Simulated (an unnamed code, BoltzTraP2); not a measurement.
# BaO: deformation potentials from strained cells

What does a small strain do to the gap and valleys of BaO? The cell was relaxed beforehand at this level; its volume lies 14.0 % under that of the starting entry.

Calculated with the unnamed code; DFT LDA, scalar-relativistic, plane waves, PAW.

## Step 1: The starting structure

It takes space group P6_3/mmc (No. 194, hexagonal). The conventional cell has a = 4.448 Å, b = 4.448 Å, c = 5.461 Å, α = 90.00°, β = 90.00°, γ = 120.00°. Ba has 5 O at 2.57 to 2.73 Å nearest. O has 5 Ba at 2.57 to 2.73 Å nearest. Farther neighbours and most contacts between anions are not listed.

Structure file:

```cif
data_structure
_symmetry_space_group_name_H-M 'P 1'
_symmetry_Int_Tables_number 1
_cell_length_a 4.4480
_cell_length_b 4.4480
_cell_length_c 5.4613
_cell_angle_alpha 90.000
_cell_angle_beta 90.000
_cell_angle_gamma 120.000
_cell_volume 93.57
loop_
_atom_site_label
_atom_site_type_symbol
_atom_site_fract_x
_atom_site_fract_y
_atom_site_fract_z
_atom_site_occupancy
Ba1 Ba 0.66667 0.33333 0.43750 1
Ba2 Ba 0.33333 0.66667 0.93750 1
O3 O 0.66667 0.33333 0.93750 1
O4 O 0.33333 0.66667 0.43750 1
```

## Step 2: Tight relaxation

The runs that follow take small differences, which need a base closer to rest than an ordinary relaxation gives.

input.yaml reads:

```yaml
crystal:
  lattice:
    - [4.4479890648, 0.0, 0.0]
    - [-2.2239945324, 3.8520715259, 0.0]
    - [0.0, 0.0, 5.4612545628]
  atoms:
    - { symbol: Ba, position: [0.6666666667, 0.3333333333, 0.4375] }
    - { symbol: Ba, position: [0.3333333333, 0.6666666667, 0.9375] }
    - { symbol: O, position: [0.6666666667, 0.3333333333, 0.9375] }
    - { symbol: O, position: [0.3333333333, 0.6666666667, 0.4375] }
kpoints:
  mp_grid: { grid: [9, 9, 6] }
hamiltonian:
  xc: lda
scf:
  occupations: { method: fixed }
output:
  forces: true
  stress: true
  eigenvalues: true
relax:
  adjacent_minimum: "off"
  f_tol: 0.001
  max_steps: 60
  cell: { stress_tol: 0.01 }
```

Started as:

```console
$ dft run input.yaml --threads 2 --pin off --max-ram 5120MiB --backend cpu --events-out ev --progress --plain --runs-dir out
```

Numbers of over 12 decimals in the logs are rounded to 6 here.

Output:

```text
Engine: dft, aarch64-unknown-linux-gnu
Pseudopotentials: kind: paw
Pseudopotential: Ba, paw, valence charge 10, recommended cutoff 420 eV (normal), Ba.paw
Pseudopotential: O, paw, valence charge 6, recommended cutoff 420 eV (normal), O.paw
Functional definition: SPW92
  exchange = slater_x
  correlation = pw_c
Crystal: 4 atoms, lattice volume = 93.573 Å³
Basis set: ecut = 420 eV, 1849 PW (Γ)
[...]
cell:  # Å, volume = 93.5628 Å³
    - [4.448340, 0.0, 0.0]
    - [-2.224170, 3.852375, 0.0]
    - [0.0, 0.0, 5.459801]
  atoms:
    - { symbol: Ba, position: [0.666667, 0.333333, 0.4375] }
    - { symbol: Ba, position: [0.333333, 0.666667, 0.937500] }
    - { symbol: O, position: [0.666667, 0.333333, 0.937500] }
    - { symbol: O, position: [0.333333, 0.666667, 0.4375] }
[key lines of the parts left out:]
SCF converged after 6 iterations
Free energy (F): -12675.018935 eV
Fermi energy:    7.202502 eV
P = ⅓ Tr σ = 0.0017 GPa (0.017 kbar)
```

Wall time 9.6 s (2 threads of Arm Neoverse V2, shared host); peak memory 0.38 GiB; 19 s of CPU time.

Little changed from the start: no atom moved by 0.005 Å and no cell edge by 0.1 %.

Numbers from this step:

```yaml
free_energy: -12675.0189 eV
pressure: 0.001670 GPa
energy_per_atom: -3168.7547 eV
volume_per_atom: 23.39 Å³
vbm_k: 0, 0, 0
cbm_k: 0, 0, 0
gap_on_the_ground_state_mesh: 2.007 eV
direct_gap_on_the_ground_state_mesh: 2.007 eV
```

## Step 3: Curvature at the band edges

The curvature is taken from levels at small steps around each extremum, in 13 directions and at two step lengths.

input.yaml reads:

```yaml
crystal:
  lattice:
    - [4.4483395414, 0.0, 0.0]
    - [-2.2241697707, 3.8523750475, 0.0]
    - [0.0, 0.0, 5.4598007582]
  atoms:
    - { symbol: Ba, position: [0.6666666667, 0.3333333333, 0.4375] }
    - { symbol: Ba, position: [0.3333333333, 0.6666666667, 0.9375] }
    - { symbol: O, position: [0.6666666667, 0.3333333333, 0.9375] }
    - { symbol: O, position: [0.3333333333, 0.6666666667, 0.4375] }
kpoints:
  mp_grid: { grid: [9, 9, 6] }
hamiltonian:
  xc: lda
scf:
  occupations: { method: gaussian, width: 0.01 }
  n_extra_bands: 10
output:
  eigenvalues: true
  eigenstates:
    kpoints:
      - [0.0, 0.0, 0.0]
      - [0.005663802, -0.002831901, 0.0]
      - [0.0, 0.004904996, 0.0]
      - [0.0, 0.0, 0.006951634]
      - [0.004004913, 0.0014659, 0.0]
      - [0.004004913, -0.005470812, 0.0]
      - [0.004004913, -0.002002456, 0.004915548]
      - [0.004004913, -0.002002456, -0.004915548]
      [... 204 more points cut here ...]
checkpoint:
  read: start.run
  write: ck
  compress: false
  write_wavefunctions: false
  write_every: 100000
```

Output:

```text
[...]
Crystal: 4 atoms, lattice volume = 93.563 Å³
Basis set: ecut = 420 eV, 1849 PW (Γ)
Bands: 26, of which v1, the nominal top of the filled ones, is band 16 counted from 1 (15 counted from 0)
Symmetry: 24 space group operations
[...]
k-points: 48 of 486
[...]
--- Band table (eV; the first three rows and the last of 48) ---
  k-point 0: bands = [... 12 lower, 5.9714, 5.9714, 6.4971, 7.2025, 9.2093, 11.7492, 11.7492, 12.7565, ... 6 higher]
  k-point 1: bands = [... 12 lower, 5.9028, 5.9028, 6.1417, 6.8780, 9.4439, 12.0132, 12.0132, 12.3138, ... 6 higher]
  k-point 2: bands = [... 12 lower, 5.6463, 5.7405, 5.7405, 6.1856, 9.9522, 11.4595, 12.6924, 12.6924, ... 6 higher]
  k-point 47: bands = [... 12 lower, 5.7253, 5.7253, 6.9323, 6.9323, 10.3216, 10.3216, 13.0246, 13.0246, ... 6 higher]
[key lines of the parts left out:]
SCF converged after 3 iterations
Free energy (F): -12675.018935 eV
Fermi energy:    8.205885 eV
```

The job ended after 10 s (2 threads; peak memory 0.47 GiB; 21 s of CPU time).

Numbers from this step:

* gap: 2.007 eV
* least direct gap at the extrema: 2.007 eV

Principal masses from central differences at 0.008 and 0.03 1/Å; none where several bands meet, where no mass tensor could be fitted or where the gap at the point is too small for a parabola. Band extrema:

```csv
band,point,k1,k2,k3,valleys in the zone,degeneracy,E - E_VBM (eV),direct gap there (eV),m1 (m_e),m2 (m_e),m3 (m_e),DOS mass of one valley (m_e),conductivity mass (m_e),non-parabolicity (1/eV)
conduction,Γ,0,0,0,1,1,2.007,2.007,0.352,0.352,0.511,0.398,0.393,-
conduction,K,0.3333,0.3333,0,2,1,2.134,2.142,0.511,0.674,0.674,0.615,0.609,-
valence,Γ,0,0,0,1,1,0,2.007,0.399,3.12,3.12,1.57,0.953,-
valence,K,0.3333,0.3333,0,2,1,-0.0078,2.142,1.14,1.15,3.33,1.63,1.46,-
```

The refined gap is 2.007 eV, within a few meV of the value on the ground-state mesh. Spin–orbit coupling is left out, and with these heavy atoms it can move the edges and change the masses.

## Step 4: Strained cell: uniform, +0.5 %

Uniform scaling of the cell gives the volume potentials and the stiffness against it.

The cell differs from the one that the last finished run ended in (a 4.448 → 4.471 Å, b 4.448 → 4.471 Å, c 5.460 → 5.487 Å).

input.yaml reads:

```yaml
crystal:
  lattice:
    - [4.4705812391, 0.0, 0.0]
    - [-2.2352906196, 3.8716369228, 0.0]
    - [0.0, 0.0, 5.487099762]
  atoms:
    - { symbol: Ba, position: [0.6666666667, 0.3333333333, 0.4375] }
    - { symbol: Ba, position: [0.3333333333, 0.6666666667, 0.9375] }
    - { symbol: O, position: [0.6666666667, 0.3333333333, 0.9375] }
    - { symbol: O, position: [0.3333333333, 0.6666666667, 0.4375] }
kpoints:
  mp_grid: { grid: [6, 6, 4] }
hamiltonian:
  xc: lda
scf:
  occupations: { method: gaussian, width: 0.01 }
  n_extra_bands: 7
output:
  forces: true
  stress: true
  eigenvalues: true
  eigenstates:
    kpoints: [[0.0, 0.0, 0.0], [0.333333333, 0.333333333, 0.0], [0.0, 0.0, 0.0]]
  write_potential: true
  volumetric_format: npy
```

Output:

```text
[...]
Crystal: 4 atoms, lattice volume = 94.973 Å³
Basis set: ecut = 420 eV, 1873 PW (Γ)
Bands: 23, of which v1, the nominal top of the filled ones, is band 16 counted from 1 (15 counted from 0)
Symmetry: 24 space group operations
[...]
k-points: 21 of 144
[...]
k-point 0: bands = [... 12 lower, 5.8281, 5.8281, 6.3547, 7.0111, 9.0235, 11.5732, 11.5732, 12.5408, ... 3 higher]
  k-point 1: bands = [... 12 lower, 5.6904, 5.6904, 5.7292, 6.3735, 9.4912, 11.6979, 12.1301, 12.1301, ... 3 higher]
  k-point 2: bands = [... 12 lower, 5.4472, 5.4472, 5.5117, 5.5117, 10.4409, 10.4409, 13.2448, 13.2448, ... 3 higher]
  k-point 20: bands = [... 12 lower, 5.5970, 5.5970, 6.7549, 6.7549, 10.1562, 10.1562, 12.8338, 12.8338, ... 3 higher]
[key lines of the parts left out:]
SCF converged after 6 iterations
Free energy (F): -12675.013770 eV
Fermi energy:    8.017274 eV
P = ⅓ Tr σ = -0.9899 GPa (-9.899 kbar)
```

Elapsed: 1.8 s, on 2 threads; peak memory 0.34 GiB; 3.3 s of CPU time.

A gap read on the k-mesh alone can miss the band edges.

From the run's Fermi level; bands 1 to 16 are filled. Levels at the listed points:

```csv
k1,k2,k3,band 14 (eV),band 15 (eV),band 16 (eV),band 17 (eV),band 18 (eV),band 19 (eV)
0,0,0,-2.189,-1.663,-1.006,1.006,3.556,3.556
0.3333,0.3333,0,-1.546,-1.337,-1.013,1.178,1.604,5.005
0,0,0,-2.189,-1.663,-1.006,1.006,3.556,3.556
```

The pressure is -0.99 GPa.

## Step 5: Strained cell: uniform, -0.5 %

The opposite sign, so that central differences cancel the even orders.

The cell differs from the one that the last finished run ended in (a 4.471 → 4.426 Å, b 4.471 → 4.426 Å, c 5.487 → 5.433 Å).

input.yaml, as its differences from that of step 4:

```diff
@@ -2,5 +2,5 @@
   lattice:
-    - [4.4705812391, 0.0, 0.0]
-    - [-2.2352906196, 3.8716369228, 0.0]
-    - [0.0, 0.0, 5.487099762]
+    - [4.4260978437, 0.0, 0.0]
+    - [-2.2130489219, 3.8331131723, 0.0]
+    - [0.0, 0.0, 5.4325017544]
   atoms:
```

Output:

```text
[...]
Crystal: 4 atoms, lattice volume = 92.166 Å³
Basis set: ecut = 420 eV, 1837 PW (Γ)
Bands: 23, of which v1, the nominal top of the filled ones, is band 16 counted from 1 (15 counted from 0)
Symmetry: 24 space group operations
[...]
k-points: 21 of 144
[...]
k-point 0: bands = [... 12 lower, 6.1191, 6.1191, 6.6445, 7.4006, 9.3988, 11.9281, 11.9281, 12.9763, ... 3 higher]
  k-point 1: bands = [... 12 lower, 5.9698, 5.9698, 5.9921, 6.7221, 9.8640, 12.1066, 12.5064, 12.5064, ... 3 higher]
  k-point 2: bands = [... 12 lower, 5.7044, 5.7044, 5.7873, 5.7873, 10.8234, 10.8234, 13.6705, 13.6705, ... 3 higher]
  k-point 20: bands = [... 12 lower, 5.8577, 5.8577, 7.1154, 7.1154, 10.4906, 10.4906, 13.2187, 13.2187, ... 3 higher]
[key lines of the parts left out:]
SCF converged after 6 iterations
Free energy (F): -12675.013346 eV
Fermi energy:    8.399677 eV
P = ⅓ Tr σ = 1.0704 GPa (10.704 kbar)
```

Wall time 1.8 s (2 threads); peak memory 0.34 GiB.

From the run's Fermi level; bands 1 to 16 are filled. Levels at the listed points:

```csv
k1,k2,k3,band 14 (eV),band 15 (eV),band 16 (eV),band 17 (eV),band 18 (eV),band 19 (eV)
0,0,0,-2.281,-1.755,-0.9991,0.9991,3.528,3.528
0.3333,0.3333,0,-1.594,-1.387,-1.009,1.081,1.544,5.029
0,0,0,-2.281,-1.755,-0.9991,0.9991,3.528,3.528
```

The pressure is 1.07 GPa.

The run ends at a pressure of 1.07 GPa.

## Step 6: Strained cell: along x, +0.5 %

A stretch along x gives the potentials and stresses for that axis.

The cell differs from the one that the last finished run ended in (a 4.426 → 4.471 Å, b 4.426 → 4.454 Å, c 5.433 → 5.460 Å).

input.yaml, as its differences from that of step 5:

```diff
@@ -2,5 +2,5 @@
   lattice:
-    - [4.4260978437, 0.0, 0.0]
-    - [-2.2130489219, 3.8331131723, 0.0]
-    - [0.0, 0.0, 5.4325017544]
+    - [4.4705812391, 0.0, 0.0]
+    - [-2.2352906196, 3.8523750475, 0.0]
+    - [0.0, 0.0, 5.4598007582]
   atoms:
@@ -25 +25,5 @@
   volumetric_format: npy
+relax:
+  adjacent_minimum: "off"
+  f_tol: 0.002
+  max_steps: 30
```

Output:

```text
[...]
--- Relaxed structure (4 steps of the walk, 3 accepted, 0 SCFs on fresh bases) ---
  F+E_penalty+E_count = -12675.01767664 eV   max|allowed force component| = 2.303e-4 eV/Å
  atoms:
    - { symbol: Ba, position: [0.667261, 0.334522, 0.437500] }
    - { symbol: Ba, position: [0.332739, 0.665478, 0.937500] }
    - { symbol: O, position: [0.666602, 0.333204, 0.937500] }
    - { symbol: O, position: [0.333398, 0.666796, 0.437500] }
[key lines of the parts left out:]
SCF converged after 5 iterations
Free energy (F): -12675.017677 eV
Fermi energy:    8.147094 eV
P = ⅓ Tr σ = -0.3264 GPa (-3.264 kbar)
```

Elapsed: 10 s, on 2 threads; peak memory 0.37 GiB; 19 s of CPU time.

Hardly anything moved in the relaxation; the energy changed by under 0.2 meV an atom.

From the run's Fermi level; bands 1 to 16 are filled. Levels at the listed points:

```csv
k1,k2,k3,band 14 (eV),band 15 (eV),band 16 (eV),band 17 (eV),band 18 (eV),band 19 (eV)
0,0,0,-2.218,-1.688,-0.9975,0.9975,3.516,3.557
0.3333,0.3333,0,-1.55,-1.365,-1.021,1.146,1.575,4.996
0,0,0,-2.218,-1.688,-0.9975,0.9975,3.516,3.557
```

## Step 7: Strained cell: along x, -0.5 %

The same strain reversed: the difference of the two runs gives the linear term.

The cell differs from the one that the last finished run ended in (a 4.471 → 4.426 Å, b 4.454 → 4.443 Å, γ 120.1 → 119.9°).

input.yaml, as its differences from that of step 6:

```diff
@@ -2,4 +2,4 @@
   lattice:
-    - [4.4705812391, 0.0, 0.0]
-    - [-2.2352906196, 3.8523750475, 0.0]
+    - [4.4260978437, 0.0, 0.0]
+    - [-2.2130489219, 3.8523750475, 0.0]
     - [0.0, 0.0, 5.4598007582]
```

Output:

```text
[...]
Crystal: 4 atoms, lattice volume = 93.095 Å³
Basis set: ecut = 420 eV, 1849 PW (Γ)
Bands: 23, of which v1, the nominal top of the filled ones, is band 16 counted from 1 (15 counted from 0)
Symmetry: 8 space group operations
[...]
k-points: 39 of 144
[...]
--- Relaxed structure (4 steps of the walk, 3 accepted, 0 SCFs on fresh bases) ---
  F+E_penalty+E_count = -12675.01761812 eV   max|allowed force component| = 7.709e-5 eV/Å
  atoms:
    - { symbol: Ba, position: [0.666043, 0.332087, 0.437500] }
    - { symbol: Ba, position: [0.333957, 0.667913, 0.9375] }
    - { symbol: O, position: [0.666750, 0.333501, 0.9375] }
    - { symbol: O, position: [0.333250, 0.666499, 0.437500] }
[key lines of the parts left out:]
SCF converged after 5 iterations
Free energy (F): -12675.017618 eV
Fermi energy:    8.269520 eV
P = ⅓ Tr σ = 0.3437 GPa (3.437 kbar)
```

Run time: 9.7 s. Hardware: 2 threads; peak memory 0.37 GiB; 19 s of CPU time.

No atom moved by 0.005 Å in the relaxation.

From the run's Fermi level; bands 1 to 16 are filled. Levels at the listed points:

```csv
k1,k2,k3,band 14 (eV),band 15 (eV),band 16 (eV),band 17 (eV),band 18 (eV),band 19 (eV)
0,0,0,-2.249,-1.732,-1.012,1.005,3.524,3.568
0.3333,0.3333,0,-1.588,-1.362,-1.005,1.111,1.571,5.011
0,0,0,-2.249,-1.732,-1.012,1.005,3.524,3.568
```

## Step 8: Strained cell: along z, +0.5 %

A stretch along z gives the potentials and stresses for that axis.

The cell differs from the one that the last finished run ended in (a 4.426 → 4.448 Å, c 5.460 → 5.487 Å; other edges change by under 0.2 %).

input.yaml, as its differences from that of step 7:

```diff
@@ -2,5 +2,5 @@
   lattice:
-    - [4.4260978437, 0.0, 0.0]
-    - [-2.2130489219, 3.8523750475, 0.0]
-    - [0.0, 0.0, 5.4598007582]
+    - [4.4483395414, 0.0, 0.0]
+    - [-2.2241697707, 3.8523750475, 0.0]
+    - [0.0, 0.0, 5.487099762]
   atoms:
@@ -25,5 +25 @@
   volumetric_format: npy
-relax:
-  adjacent_minimum: "off"
-  f_tol: 0.002
-  max_steps: 30
```

Output:

```text
[...]
Crystal: 4 atoms, lattice volume = 94.031 Å³
Basis set: ecut = 420 eV, 1873 PW (Γ)
Bands: 23, of which v1, the nominal top of the filled ones, is band 16 counted from 1 (15 counted from 0)
Symmetry: 24 space group operations
[...]
k-points: 21 of 144
[...]
k-point 0: bands = [... 12 lower, 5.9174, 5.9174, 6.4324, 7.1169, 9.1518, 11.7042, 11.7042, 12.6682, ... 3 higher]
  k-point 1: bands = [... 12 lower, 5.7788, 5.7788, 5.8124, 6.4788, 9.6219, 11.8286, 12.2615, 12.2615, ... 3 higher]
  k-point 2: bands = [... 12 lower, 5.5323, 5.5323, 5.6079, 5.6079, 10.5732, 10.5732, 13.3863, 13.3863, ... 3 higher]
  k-point 20: bands = [... 12 lower, 5.6857, 5.6857, 6.8885, 6.8885, 10.2600, 10.2600, 12.9463, 12.9463, ... 3 higher]
[key lines of the parts left out:]
SCF converged after 6 iterations
Free energy (F): -12675.017365 eV
Fermi energy:    8.146141 eV
P = ⅓ Tr σ = -0.3462 GPa (-3.462 kbar)
```

The job ended after 1.8 s (2 threads; peak memory 0.34 GiB; 3.3 s of CPU time).

[end of part 1 of 2]

[Launcher and loader lines and one remark on files are left out of these logs.]

[Logs are printed without paths, hosts, clocks, repeated set-up lines and the standing remarks that a program may print on its own settings, such as how far it seeks lower states.]

[Hosts, paths, dates, database ids (printed as entryN), source tags and the programs' standing remarks are cut or masked in the printed files.]
